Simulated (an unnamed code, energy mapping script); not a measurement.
## EuS: exchange couplings from total energies

Aim: the exchange couplings of EuS from the energies of a few collinear orders, and the ordering temperature that they give.

Method: PBE with U = 7 eV, J = 1 eV on Eu f, ortho-atomic projectors; plane waves, U on orthogonalised atomic orbitals unless named otherwise, collinear spin, no spin–orbit coupling, in the unnamed code.

The experiments to compare with:

“Interlayer coupling in EuS/SrS, EuS/PbSe and EuS/PbTe magnetic semiconductor superlatices” (2008, arxiv:0809.2529) quotes from earlier work for EuS, rocksalt (bulk EuS, quoted from earlier work): ordering temperature (Curie temperature, unpressurised) 16.6 K [Literature value quoted from a cited high-pressure neutron diffraction study.].

The database entry behind the starting cell differs from later determinations by our own check (0.1 to 0.3 % short, probably kX units), so it need not match the best structure at ambient conditions.

## Step 1: The starting structure

Symmetry: Fm-3m, No. 225, cubic system. The conventional cell has a = 5.957 Å, b = 5.957 Å, c = 5.957 Å, α = 90.00°, β = 90.00°, γ = 90.00°. Nearest to Eu lie 6 S at 2.98 Å. S has 6 Eu at 2.98 Å nearest. Farther neighbours and most contacts between anions are not listed.

With U and J typed apart the correction also acts on the shape of the shell and on Hund's coupling, which the single parameter U − J averages out.

## Step 2: A run to fix the orbital filling

A corrected shell can settle in several orbital fillings. One parallel run, with an occupation width a fifth wider than the orders use, therefore is to supply the occupation matrices. All orders start from them.

Input file input.yaml:

```yaml
crystal:
  lattice:
    - [0.0, 2.9785, 2.9785]
    - [2.9785, 0.0, 2.9785]
    - [2.9785, 2.9785, 0.0]
  atoms:
    - { symbol: Eu, position: [0.0, 0.0, 0.0], spin: 7.0 }
    - { symbol: S, position: [0.5, 0.5, 0.5] }
magnetization:
  spin_polarized: true
kpoints:
  mp_grid: { grid: [8, 8, 8] }
hamiltonian:
  xc: pbe
  hubbard:
    sites: [{ species: Eu, l: f, u: 7.0, j: 1.0 }]
    projectors: ortho-atomic
scf:
  occupations: { method: fermi_dirac, width: 0.06 }
output:
  eigenvalues: true
```

The run is started by

```
$ dft run input.yaml --threads 4 --pin off --max-ram 8192MiB --backend cpu --events-out ev --progress --plain --runs-dir out
```

Numbers of over 12 decimals in the logs are rounded to 6 here.

What it wrote:

```text
Engine: dft, aarch64-unknown-linux-gnu
Pseudopotentials: kind: paw
Pseudopotential: Eu, paw, valence charge 17, recommended cutoff 420 eV (normal), Eu.paw
Pseudopotential: S, paw, valence charge 6, recommended cutoff 420 eV (normal), S.paw
Functional definition: PBE
  parameter kappa = 0.804
  parameter beta = 0.066725
  exchange = pbe_x(kappa = kappa, mu = beta*pi^2/3)
  correlation = pbe_c(beta = beta)
Crystal: 2 atoms, lattice volume = 52.847 Å³
Basis set: ecut = 420 eV, 1037 PW (Γ)
Bands: 19, of which v1, the nominal top of the filled ones, is band 12 counted from 1 (11 counted from 0)
Symmetry: 48 space group operations
Space group: Fm-3m (ITA 225), of the structure as read, at distance tolerance 3.8e-5 Å
Magnetic group: BNS 225.116 (UNI 1618), of the structure as read, at distance tolerance 3.8e-5 Å
k-points: 29 of 512
Non-local potential: Eu, projectors of the file, l = 0: 3, l = 1: 2, l = 2: 2, l = 3: 3
Non-local potential: S, projectors of the file, l = 0: 2, l = 1: 2, l = 2: 2
PAW form: soft (Blöchl's): semilocal exchange-correlation on the pseudo side does not see the compensation charge
PAW one-centre angular grid: Eu, 590 points (default); XC on 64 Gauss nodes
PAW one-centre angular grid: S, 110 points (default); XC on 64 Gauss nodes
Initial density: superposition of atomic densities (chi_scale 0.1, normalization cell)
Starting moments: Σ|m| = 7 μB on 1 of 2 sites
Initial wavefunctions: pseudopotential atomic-orbital guess
Functional: x = pbe(κ = 0.804, μ = 0.219515), c = pbe(β = 0.066725)
SCF iter   1: F=—  HF=-9670.739769 eV  |F-HF|=—  |Δ(HF+E_count)|=         —  Δρ=2.85e-1 (↑2.85e-1 ↓2.13e-1)  dr2=3.06e0  dr2_m=2.99e1  M=7.000 μB ∫|m|=7.276 μB  β_m=1.00  ethr=3.10e-3  ⟨swp⟩=5.7  Hψ=5379  notcnv=0
preconditioner: auto → none  [insulator: Δε(μ)=1.517 eV  Ē_g=13.237 eV  σ=0.060 eV  W_gap=1.00  n_scr=14 (ndim 8)  ℏωp=23.4 eV  f_vac=0.000  D(μ)=0.00/eV (n_scr^D=0)  ε∞_Penn≈4.1]
SCF iter   2: F=—  HF=-9663.502976 eV  |F-HF|=—  |Δ(HF+E_count)|=    7.24e0  Δρ=3.83e-2 (↑3.83e-2 ↓2.35e-2)  dr2=3.11e-1  dr2_m=4.06e-1  M=7.000 μB ∫|m|=7.183 μB  β_m=1.00  ethr=3.10e-3  ⟨swp⟩=3.4  Hψ=3175  notcnv=0  defer=102
SCF iter   3: F=—  HF=-9666.633039 eV  |F-HF|=—  |Δ(HF+E_count)|=    3.13e0  Δρ=1.09e-2 (↑1.09e-2 ↓5.19e-3)  dr2=6.57e-2  dr2_m=1.06e-2  M=7.000 μB ∫|m|=7.162 μB  β_m=1.00  ethr=1.35e-3  ⟨swp⟩=3.9  Hψ=2375  notcnv=0  defer=101
SCF iter   4: F=—  HF=-9669.795915 eV  |F-HF|=—  |Δ(HF+E_count)|=    3.16e0  Δρ=5.34e-3 (↑4.91e-3 ↓5.34e-3)  dr2=1.42e-2  dr2_m=7.13e-3  M=7.000 μB ∫|m|=7.149 μB  β_m=0.30  ethr=2.86e-4  ⟨swp⟩=3.2  Hψ=2392  notcnv=0  defer=103
[...]
SCF iter   8: F=—  HF=-9672.562355 eV  |F-HF|=—  |Δ(HF+E_count)|=   1.76e-2  Δρ=1.98e-3 (↑1.98e-3 ↓1.60e-3)  dr2=8.32e-5  dr2_m=1.55e-3  M=7.000 μB ∫|m|=7.133 μB  β_m=0.70  ethr=1.59e-6  ⟨swp⟩=4.2  Hψ=2967  notcnv=0  defer=99
SCF iter   9: F=—  HF=-9672.563776 eV  |F-HF|=—  |Δ(HF+E_count)|=   1.42e-3  Δρ=5.26e-4 (↑5.26e-4 ↓5.11e-4)  dr2=9.92e-5  dr2_m=1.18e-4  M=7.000 μB ∫|m|=7.133 μB  β_m=0.79  ethr=3.62e-7  ⟨swp⟩=2.3  Hψ=2000  notcnv=0  defer=96
SCF iter  10: F=—  HF=-9672.563843 eV  |F-HF|=—  |Δ(HF+E_count)|=   6.67e-5  Δρ=2.13e-4 (↑2.13e-4 ↓1.71e-4)  dr2=9.61e-5  dr2_m=5.36e-6  M=7.000 μB ∫|m|=7.134 μB  β_m=0.62  ethr=3.62e-7  ⟨swp⟩=2.5  Hψ=1746  notcnv=0  defer=96
SCF iter  11: F=—  HF=-9672.563812 eV  |F-HF|=—  |Δ(HF+E_count)|=   3.09e-5  Δρ=3.30e-5 (↑2.29e-5 ↓3.30e-5)  dr2=9.51e-8  dr2_m=3.18e-7  M=7.000 μB ∫|m|=7.134 μB  β_m=0.71  ethr=4.35e-10  ⟨swp⟩=8.2  Hψ=6564  notcnv=0
SCF iter  12: F=-9672.563812 eV  HF=-9672.563812 eV  |F-HF|=6.22e-9  |Δ(HF+E_count)|=   1.97e-7  Δρ=3.73e-6 (↑3.73e-6 ↓3.53e-6)  dr2=4.69e-9  dr2_m=3.49e-9  M=7.000 μB ∫|m|=7.134 μB  ethr=4.14e-10  ⟨swp⟩=4.1  Hψ=3560  notcnv=0
SCF 1 converged in 12 iterations: F = -9672.563812 eV  dr2 = 4.69e-9
[...]
SCF converged after 12 iterations
Magnetization: 7.0000 μB (15.0000 up, 8.0000 down)
Absolute magnetization: 7.1338 μB (∫|ρ↑−ρ↓|, with the PAW one-centre terms)
Spin contamination: 0.0092 ħ² per cell (⟨S²⟩ above its minimum at these occupations)
Per-site moments (μB) at R_I (Å): [(6.874181, 1.22863125), (-0.063613, 1.22863125)]
Free energy (F): -9672.563812 eV
Harris-Foulkes:  -9672.563812 eV  (|F-HF|=6.22e-9)
Internal energy: -9672.563781 eV  (E = F + TS)
E sigma→0 (E₀):  -9672.563797 eV
Entropy (-TS):   -0.000031 eV (-0.015 meV/atom)
Fermi energy:    9.374796 eV
--- Per-component energies (eV) ---
  E_band       = -16.603250
  E_kinetic    = 457.792544
  E_local      = -2166.782055  (includes V_loc(G=0)·N_el)
  E_nonlocal   = 509.897521
  E_hartree    = 863.316937
  E_xc         = -274.733073
  E_vxc        = -290.861760  (∫ρ·V_xc dr)
  E_hubbard    = 0.170354  (on-site DFT+U / exact-exchange correction)
  E_vhub       = -20.557621  (the Hubbard potential's part of the band-sum identity)
  E_paw        = -6992.581326  (= ΣΔE_a)
  E_vpaw       = -232.729429  (= ΣTr[D̂ρ^β])
  E_aug_tail   = 0.000002  (compensation charges beyond the density's cutoff)
  E_ewald      = -2069.644683
  E_smearing   = -0.000031  (= −TS)
  E_closure    = 0.000000  (closes the sum)
  Σ components = -9672.563812   (vs F -9672.563812, Δ=0.00e0)
--- DFT+U+J on-site energies (Liechtenstein; fll double counting; per corrected site; eV) ---
  site 0 (l=f): U=7.0000  J=1.0000  Tr N=6.9660  E_int=124.930329  E_dc=124.759976  E_U=0.170354
--- Band table (eV; the first three rows and the last of 58) ---
  k-point 0 ↑: bands = [... 8 lower, 7.9484, 8.1347, 8.1347, 8.1347, 9.0563, 9.0563, 9.0563, 11.3151, ... 3 higher]
  k-point 1 ↑: bands = [... 8 lower, 7.9590, 8.1110, 8.1110, 8.1355, 8.6830, 8.7973, 8.7973, 11.6126, ... 3 higher]
  k-point 2 ↑: bands = [... 8 lower, 7.9824, 8.0599, 8.0599, 8.1374, 8.3139, 8.3990, 8.3990, 11.9340, ... 3 higher]
  k-point 28 ↓: bands = [... 8 lower, 12.7762, 12.7762, 14.7997, 15.3983, 16.5843, 18.3060, 18.3060, 18.5650, ... 3 higher]
Occupation matrices written to <dir>
```

The job ended after 1.4 s (4 threads of Arm Neoverse V2, shared host; peak memory 0.39 GiB).

This step gave:

```yaml
final_state: ferromagnetic
electrons_in_the_corrected_shells: 6.966 e
largest_moment: 6.874 μB
```

## Step 3: Run 1 (parallel; cell A, 4 atoms)

Each cell gets its own parallel run on the same mesh, so that most of the mesh error cancels in the differences.

Input file input.yaml:

```yaml
crystal:
  lattice:
    - [0.0, -2.9785, -2.9785]
    - [0.0, 2.9785, -2.9785]
    - [5.957, 0.0, 0.0]
  atoms:
    - { symbol: Eu, position: [0.5, 0.5, 0.5], spin: 7.0 }
    - { symbol: Eu, position: [0.0, 0.0, 0.0], spin: 7.0 }
    - { symbol: S, position: [0.5, 0.5, 0.0] }
    - { symbol: S, position: [0.0, 0.0, 0.5] }
magnetization:
  spin_polarized: true
kpoints:
  mp_grid: { grid: [6, 6, 5] }
hamiltonian:
  xc: pbe
  hubbard:
    sites:
      - { species: Eu, l: f, u: 7.0, j: 1.0 }
      - { site: 0, l: f, u: 7.0, j: 1.0, starting_ns: [{ spin: up, occupation_matrix: eu1_major }, { spin: down, occupation_matrix: eu1_minor }] }
      - { site: 1, l: f, u: 7.0, j: 1.0, starting_ns: [{ spin: up, occupation_matrix: eu1_major }, { spin: down, occupation_matrix: eu1_minor }] }
    projectors: ortho-atomic
    occupation_matrices:
      eu1_major:
        matrix:
          - [0.992, 0.0, 0.0, 0.0, 0.0, 0.0, 0.0]
          - [0.0, 0.994, 0.0, 0.0, 0.0, 0.001, 0.0]
          - [0.0, 0.0, 0.994, 0.0, 0.0, 0.0, -0.001]
          - [0.0, 0.0, 0.0, 0.995, 0.0, 0.0, 0.0]
          - [0.0, 0.0, 0.0, 0.0, 0.995, 0.0, 0.0]
          - [0.0, 0.001, 0.0, 0.0, 0.0, 0.993, 0.0]
          - [0.0, 0.0, -0.001, 0.0, 0.0, 0.0, 0.993]
      eu1_minor:
        matrix:
          - [0.003, 0.0, 0.0, 0.0, 0.0, 0.0, 0.0]
          - [0.0, 0.002, 0.0, 0.0, 0.0, -0.001, 0.0]
          - [0.0, 0.0, 0.002, 0.0, 0.0, 0.0, 0.001]
          - [0.0, 0.0, 0.0, 0.001, 0.0, 0.0, 0.0]
          - [0.0, 0.0, 0.0, 0.0, 0.001, 0.0, 0.0]
          - [0.0, -0.001, 0.0, 0.0, 0.0, 0.002, 0.0]
          - [0.0, 0.0, 0.001, 0.0, 0.0, 0.0, 0.002]
scf:
  occupations: { method: fermi_dirac, width: 0.05 }
output:
  eigenvalues: true
```

What it wrote:

```text
Warning: crystal.symmetry: narrowed to the stabiliser of the occupation matrices — unitary ops 32 → 16; lowered by the specified shells (site 0, l: f), (site 1, l: f); largest admitted image defect 4.4e-16, smallest excluded 4.8e-4 — at a rounding scale rather than a splitting's, so precision (not physics) most likely lowered the group: (i) a fixed point transcribed at too few decimals — re-emit the block at full precision (to 7 decimals or more, rounded to nearest) from a symmetrised source (a converged report's `n_mat` / `n_mat_spinor`) (of a frozen-density pass: in the run whose state it reads); [rest of the remark cut]
[...]
Crystal: 4 atoms, lattice volume = 105.695 Å³
Basis set: ecut = 420 eV, 2071 PW (Γ)
Bands: 36, of which v1, the nominal top of the filled ones, is band 23 counted from 1 (22 counted from 0)
Symmetry: 16 space group operations
k-points: 39 of 180
[...]
Starting moments: Σ|m| = 14 μB on 2 of 4 sites
[...]
SCF iter   1: F=—  HF=-19341.571704 eV  |F-HF|=—  |Δ(HF+E_count)|=         —  Δρ=2.85e-1 (↑2.85e-1 ↓2.13e-1)  dr2=6.13e0  dr2_m=5.98e1  M=14.000 μB ∫|m|=14.546 μB  β_m=1.00  ethr=3.10e-3  ⟨swp⟩=6.0  Hψ=10884  notcnv=0
[...]
spin=Collinear: Resta preconditioning applied to the charge; magnetization (m = ρ↑ − ρ↓) channel mixes plain (no charge-response kernel on spin).
SCF iter   2: F=—  HF=-19328.200294 eV  |F-HF|=—  |Δ(HF+E_count)|=    1.34e1  Δρ=5.03e-2 (↑5.03e-2 ↓2.23e-2)  dr2=1.63e0  dr2_m=1.10e0  M=14.000 μB ∫|m|=14.360 μB  β_m=1.00  ethr=3.10e-3  ⟨swp⟩=4.2  Hψ=7842  notcnv=0  defer=229
[...]
SCF iter  11: F=—  HF=-19345.096529 eV  |F-HF|=—  |Δ(HF+E_count)|=   3.17e-2  Δρ=4.81e-4 (↑4.81e-4 ↓1.68e-4)  dr2=8.57e-5  dr2_m=1.01e-4  M=14.000 μB ∫|m|=14.268 μB  β_m=0.30  ethr=2.55e-7  ⟨swp⟩=3.3  Hψ=5940  notcnv=0  defer=245
[...]
spin-set hold released at iteration 11 (settled: charge residual and site-moment steps within their bounds): the magnetisation degrees of freedom join the quasi-Newton model from the next iteration; the mixer history was flushed
SCF iter  12: F=—  HF=-19345.111524 eV  |F-HF|=—  |Δ(HF+E_count)|=   1.50e-2  Δρ=2.58e-4 (↑2.21e-4 ↓2.58e-4)  dr2=1.17e-6  dr2_m=5.53e-5  M=14.000 μB ∫|m|=14.268 μB  β_m=0.65  ethr=1.86e-7  ⟨swp⟩=2.0  Hψ=4602  notcnv=0  defer=245
[...]
SCF iter  16: F=-19345.126882 eV  HF=-19345.126882 eV  |F-HF|=1.19e-9  |Δ(HF+E_count)|=   3.19e-7  Δρ=1.06e-6 (↑5.70e-7 ↓1.06e-6)  dr2=1.25e-9  dr2_m=3.30e-10  M=14.000 μB ∫|m|=14.267 μB  ethr=2.17e-10  ⟨swp⟩=12.1  Hψ=14770  notcnv=0
SCF 1 converged in 16 iterations: F = -19345.126882 eV  dr2 = 1.25e-9
[...]
SCF converged after 16 iterations
Magnetization: 14.0000 μB (30.0000 up, 16.0000 down)
Absolute magnetization: 14.2669 μB (∫|ρ↑−ρ↓|, with the PAW one-centre terms)
[...]
Per-site moments (μB) at R_I (Å): [(6.874216, 1.22863125), (6.874216, 1.22863125), (-0.063447, 1.22863125), (-0.063447, 1.22863125)]
Free energy (F): -19345.126882 eV
[...]
Internal energy: -19345.126855 eV  (E = F + TS)
E sigma→0 (E₀):  -19345.126869 eV
Entropy (-TS):   -0.000027 eV (-0.007 meV/atom)
Fermi energy:    9.370822 eV
[...]
--- Specified on-site occupations, and those of the state reported ---
  electrons in the specified blocks: 13.9380 specified, 13.9323 found
  site 0 (l=f) ↓: largest change of an orbital's occupation 0.0009; electrons 0.0130 specified, 0.0116 found; spectral distance 0.0010
[...]
site 1 (l=f) ↑: largest change of an orbital's occupation 0.0007; electrons 6.9560 specified, 6.9546 found; spectral distance 0.0008
[...]
--- Band table (eV; the first three rows and the last of 78) ---
  k-point 0 ↑: bands = [... 19 lower, 8.0772, 8.0772, 8.1073, 8.1352, 8.1352, 8.1354, 8.6583, 8.6583, ... 9 higher]
  k-point 1 ↑: bands = [... 19 lower, 8.0713, 8.0736, 8.0828, 8.1204, 8.1204, 8.1236, 8.6289, 8.6546, ... 9 higher]
  k-point 2 ↑: bands = [... 19 lower, 8.0672, 8.0672, 8.0872, 8.0872, 8.0940, 8.1278, 8.2750, 8.6690, ... 9 higher]
  k-point 38 ↓: bands = [... 19 lower, 13.6303, 14.7391, 14.7391, 15.4766, 15.4766, 16.5807, 16.5807, 17.5072, ... 9 higher]
Occupation matrices written to <dir>
```

Run time: 7.4 s. Hardware: 4 threads; peak memory 0.58 GiB; 27 s of CPU time.

Spin moment in the sphere by atom:

| atom | spin moment in the sphere (μB) |
| --- | --- |
| Eu1 | 6.87 |
| Eu2 | 6.87 |
| S3 | -0.06 |
| S4 | -0.06 |

The run ends ferromagnetic.

## Step 4: Order 2: compensated +−, cell A of 4 atoms

This order reverses 8 of the 12 neighbours at 4.21 Å, 0 of the 6 neighbours at 5.96 Å and 16 of the 24 neighbours at 7.30 Å, counted for an average magnetic atom.

Edit input.yaml of step 3 so:

```diff
@@ -7,3 +7,3 @@
     - { symbol: Eu, position: [0.5, 0.5, 0.5], spin: 7.0 }
-    - { symbol: Eu, position: [0.0, 0.0, 0.0], spin: 7.0 }
+    - { symbol: Eu, position: [0.0, 0.0, 0.0], spin: -7.0 }
     - { symbol: S, position: [0.5, 0.5, 0.0] }
@@ -20,3 +20,3 @@
       - { site: 0, l: f, u: 7.0, j: 1.0, starting_ns: [{ spin: up, occupation_matrix: eu1_major }, { spin: down, occupation_matrix: eu1_minor }] }
-      - { site: 1, l: f, u: 7.0, j: 1.0, starting_ns: [{ spin: up, occupation_matrix: eu1_major }, { spin: down, occupation_matrix: eu1_minor }] }
+      - { site: 1, l: f, u: 7.0, j: 1.0, starting_ns: [{ spin: up, occupation_matrix: eu1_minor }, { spin: down, occupation_matrix: eu1_major }] }
     projectors: ortho-atomic
```

What it wrote:

```text
[...]
Crystal: 4 atoms, lattice volume = 105.695 Å³
Basis set: ecut = 420 eV, 2071 PW (Γ)
Bands: 36, of which v1, the nominal top of the filled ones, is band 23 counted from 1 (22 counted from 0)
Symmetry: 8 space group operations
k-points: 39 of 180
[...]
Starting moments: Σ|m| = 14 μB on 2 of 4 sites
[...]
SCF iter   1: F=—  HF=-19341.763122 eV  |F-HF|=—  |Δ(HF+E_count)|=         —  Δρ=2.52e-1 (↑2.52e-1 ↓2.52e-1)  dr2=6.18e0  dr2_m=5.99e1  M=0.000 μB ∫|m|=14.350 μB  β_m=1.00  ethr=3.10e-3  ⟨swp⟩=5.9  Hψ=5738  notcnv=0  defer=10
[...]
SCF iter  16: F=-19345.113301 eV  HF=-19345.113301 eV  |F-HF|=5.46e-11  |Δ(HF+E_count)|=   2.79e-7  Δρ=9.45e-7 (↑9.45e-7 ↓9.45e-7)  dr2=2.16e-9  dr2_m=4.07e-10  M=0.000 μB ∫|m|=14.101 μB  ethr=2.17e-10  ⟨swp⟩=15.2  Hψ=9354  notcnv=0
SCF 1 converged in 16 iterations: F = -19345.113301 eV  dr2 = 2.16e-9
[...]
SCF converged after 16 iterations
Magnetization: 0.0000 μB (23.0000 up, 23.0000 down)
Absolute magnetization: 14.1004 μB (∫|ρ↑−ρ↓|, with the PAW one-centre terms)
[...]
Per-site moments (μB) at R_I (Å): [(6.868257, 1.22863125), (-6.868257, 1.22863125), (0.022489, 1.22863125), (-0.022489, 1.22863125)]
Free energy (F): -19345.113301 eV
[...]
Internal energy: -19345.113300 eV  (E = F + TS)
E sigma→0 (E₀):  -19345.113300 eV
Entropy (-TS):   -0.000001 eV (-0.000 meV/atom)
Fermi energy:    9.385804 eV
[...]
--- Specified on-site occupations, and those of the state reported ---
  electrons in the specified blocks: 13.9380 specified, 13.9382 found
[...]
--- Band table (eV; the first three rows and the last of 78) ---
  k-point 0 ↑: bands = [... 19 lower, 8.2759, 8.7182, 8.8369, 8.8369, 9.9081, 11.5197, 11.8994, 11.8994, ... 9 higher]
  k-point 1 ↑: bands = [... 19 lower, 8.2166, 8.4163, 8.7864, 8.7864, 10.0364, 11.7100, 11.9260, 12.3197, ... 9 higher]
  k-point 2 ↑: bands = [... 19 lower, 8.1138, 8.2287, 8.7295, 8.7295, 10.3586, 11.1894, 12.4155, 12.9655, ... 9 higher]
  k-point 38 ↓: bands = [... 19 lower, 8.1403, 8.1403, 8.1550, 8.2781, 11.7415, 11.7415, 13.4774, 13.4774, ... 9 higher]
Occupation matrices written to <dir>
```

The job ended after 3.4 s (4 threads; peak memory 0.59 GiB).

Spin moment in the sphere by atom:

```csv
atom,spin moment in the sphere (μB)
Eu1,6.87
Eu2,-6.87
S3,0.02
S4,-0.02
```

The run ends antiferromagnetic, 6.78 meV a magnetic atom above the parallel order of its cell.

## Step 5: Parallel start in cell B (4 atoms)

A new cell needs its own zero of energy.

This run holds the same structure in another cell (c 5.957 → 7.296 Å, α 90.0 → 73.2°, β 90.0 → 73.2°, γ 90.0 → 60.0°).

Edit input.yaml of step 4 so:

```diff
@@ -3,9 +3,9 @@
     - [0.0, -2.9785, -2.9785]
-    - [0.0, 2.9785, -2.9785]
-    - [5.957, 0.0, 0.0]
+    - [-2.9785, 0.0, -2.9785]
+    - [2.9785, 2.9785, -5.957]
   atoms:
     - { symbol: Eu, position: [0.5, 0.5, 0.5], spin: 7.0 }
-    - { symbol: Eu, position: [0.0, 0.0, 0.0], spin: -7.0 }
-    - { symbol: S, position: [0.5, 0.5, 0.0] }
-    - { symbol: S, position: [0.0, 0.0, 0.5] }
+    - { symbol: Eu, position: [0.0, 0.0, 0.0], spin: 7.0 }
+    - { symbol: S, position: [0.75, 0.75, 0.75] }
+    - { symbol: S, position: [0.25, 0.25, 0.25] }
 magnetization:
@@ -13,3 +13,3 @@
 kpoints:
-  mp_grid: { grid: [6, 6, 5] }
+  mp_grid: { grid: [7, 7, 7] }
 hamiltonian:
@@ -20,3 +20,3 @@
       - { site: 0, l: f, u: 7.0, j: 1.0, starting_ns: [{ spin: up, occupation_matrix: eu1_major }, { spin: down, occupation_matrix: eu1_minor }] }
-      - { site: 1, l: f, u: 7.0, j: 1.0, starting_ns: [{ spin: up, occupation_matrix: eu1_minor }, { spin: down, occupation_matrix: eu1_major }] }
+      - { site: 1, l: f, u: 7.0, j: 1.0, starting_ns: [{ spin: up, occupation_matrix: eu1_major }, { spin: down, occupation_matrix: eu1_minor }] }
     projectors: ortho-atomic
```

What it wrote:

```text
[...]
Crystal: 4 atoms, lattice volume = 105.695 Å³
Basis set: ecut = 420 eV, 2093 PW (Γ)
Bands: 36, of which v1, the nominal top of the filled ones, is band 23 counted from 1 (22 counted from 0)
Symmetry: 8 space group operations
k-points: 100 of 343
[...]
Starting moments: Σ|m| = 14 μB on 2 of 4 sites
[...]
k-point 0 ↑: bands = [... 19 lower, 7.9922, 8.1018, 8.1018, 8.1343, 8.1346, 8.1346, 8.1361, 8.1395, ... 9 higher]
  k-point 1 ↑: bands = [... 19 lower, 7.9994, 8.1222, 8.1222, 8.1264, 8.1264, 8.1347, 8.1392, 8.1441, ... 9 higher]
  k-point 2 ↑: bands = [... 19 lower, 8.0185, 8.1045, 8.1045, 8.1354, 8.1385, 8.1766, 8.1885, 8.1885, ... 9 higher]
  k-point 99 ↓: bands = [... 19 lower, 14.1671, 14.7340, 15.0280, 15.5365, 16.0169, 16.2278, 16.3644, 16.7551, ... 9 higher]
Occupation matrices written to <dir>
[key lines of the parts left out:]
SCF converged after 12 iterations
Magnetization: 14.0000 μB (30.0000 up, 16.0000 down)
Free energy (F): -19345.127541 eV
Fermi energy:    9.394102 eV
```

The job ended after 17 s (4 threads; peak memory 0.9 GiB).

The run ends ferromagnetic. For each magnetic atom its energy differs from the parallel run of the first cell by -0.33 meV, an error that one common reference would have brought in.

[end of part 1 of 3]

[Logs and program files are shortened in this print: banners, set-up blocks, solver, clock and traceback lines can be left out without a mark of their own.]

[Logs are printed without paths, hosts, clocks, repeated set-up lines and the standing remarks that a program may print on its own settings, such as how far it seeks lower states.]

[Hosts, paths, dates, database ids (printed as entryN), source tags and the programs' standing remarks are cut or masked in the printed files.]

[Where a cell is said to come from a database of computed structures, the database is the Materials Project.]
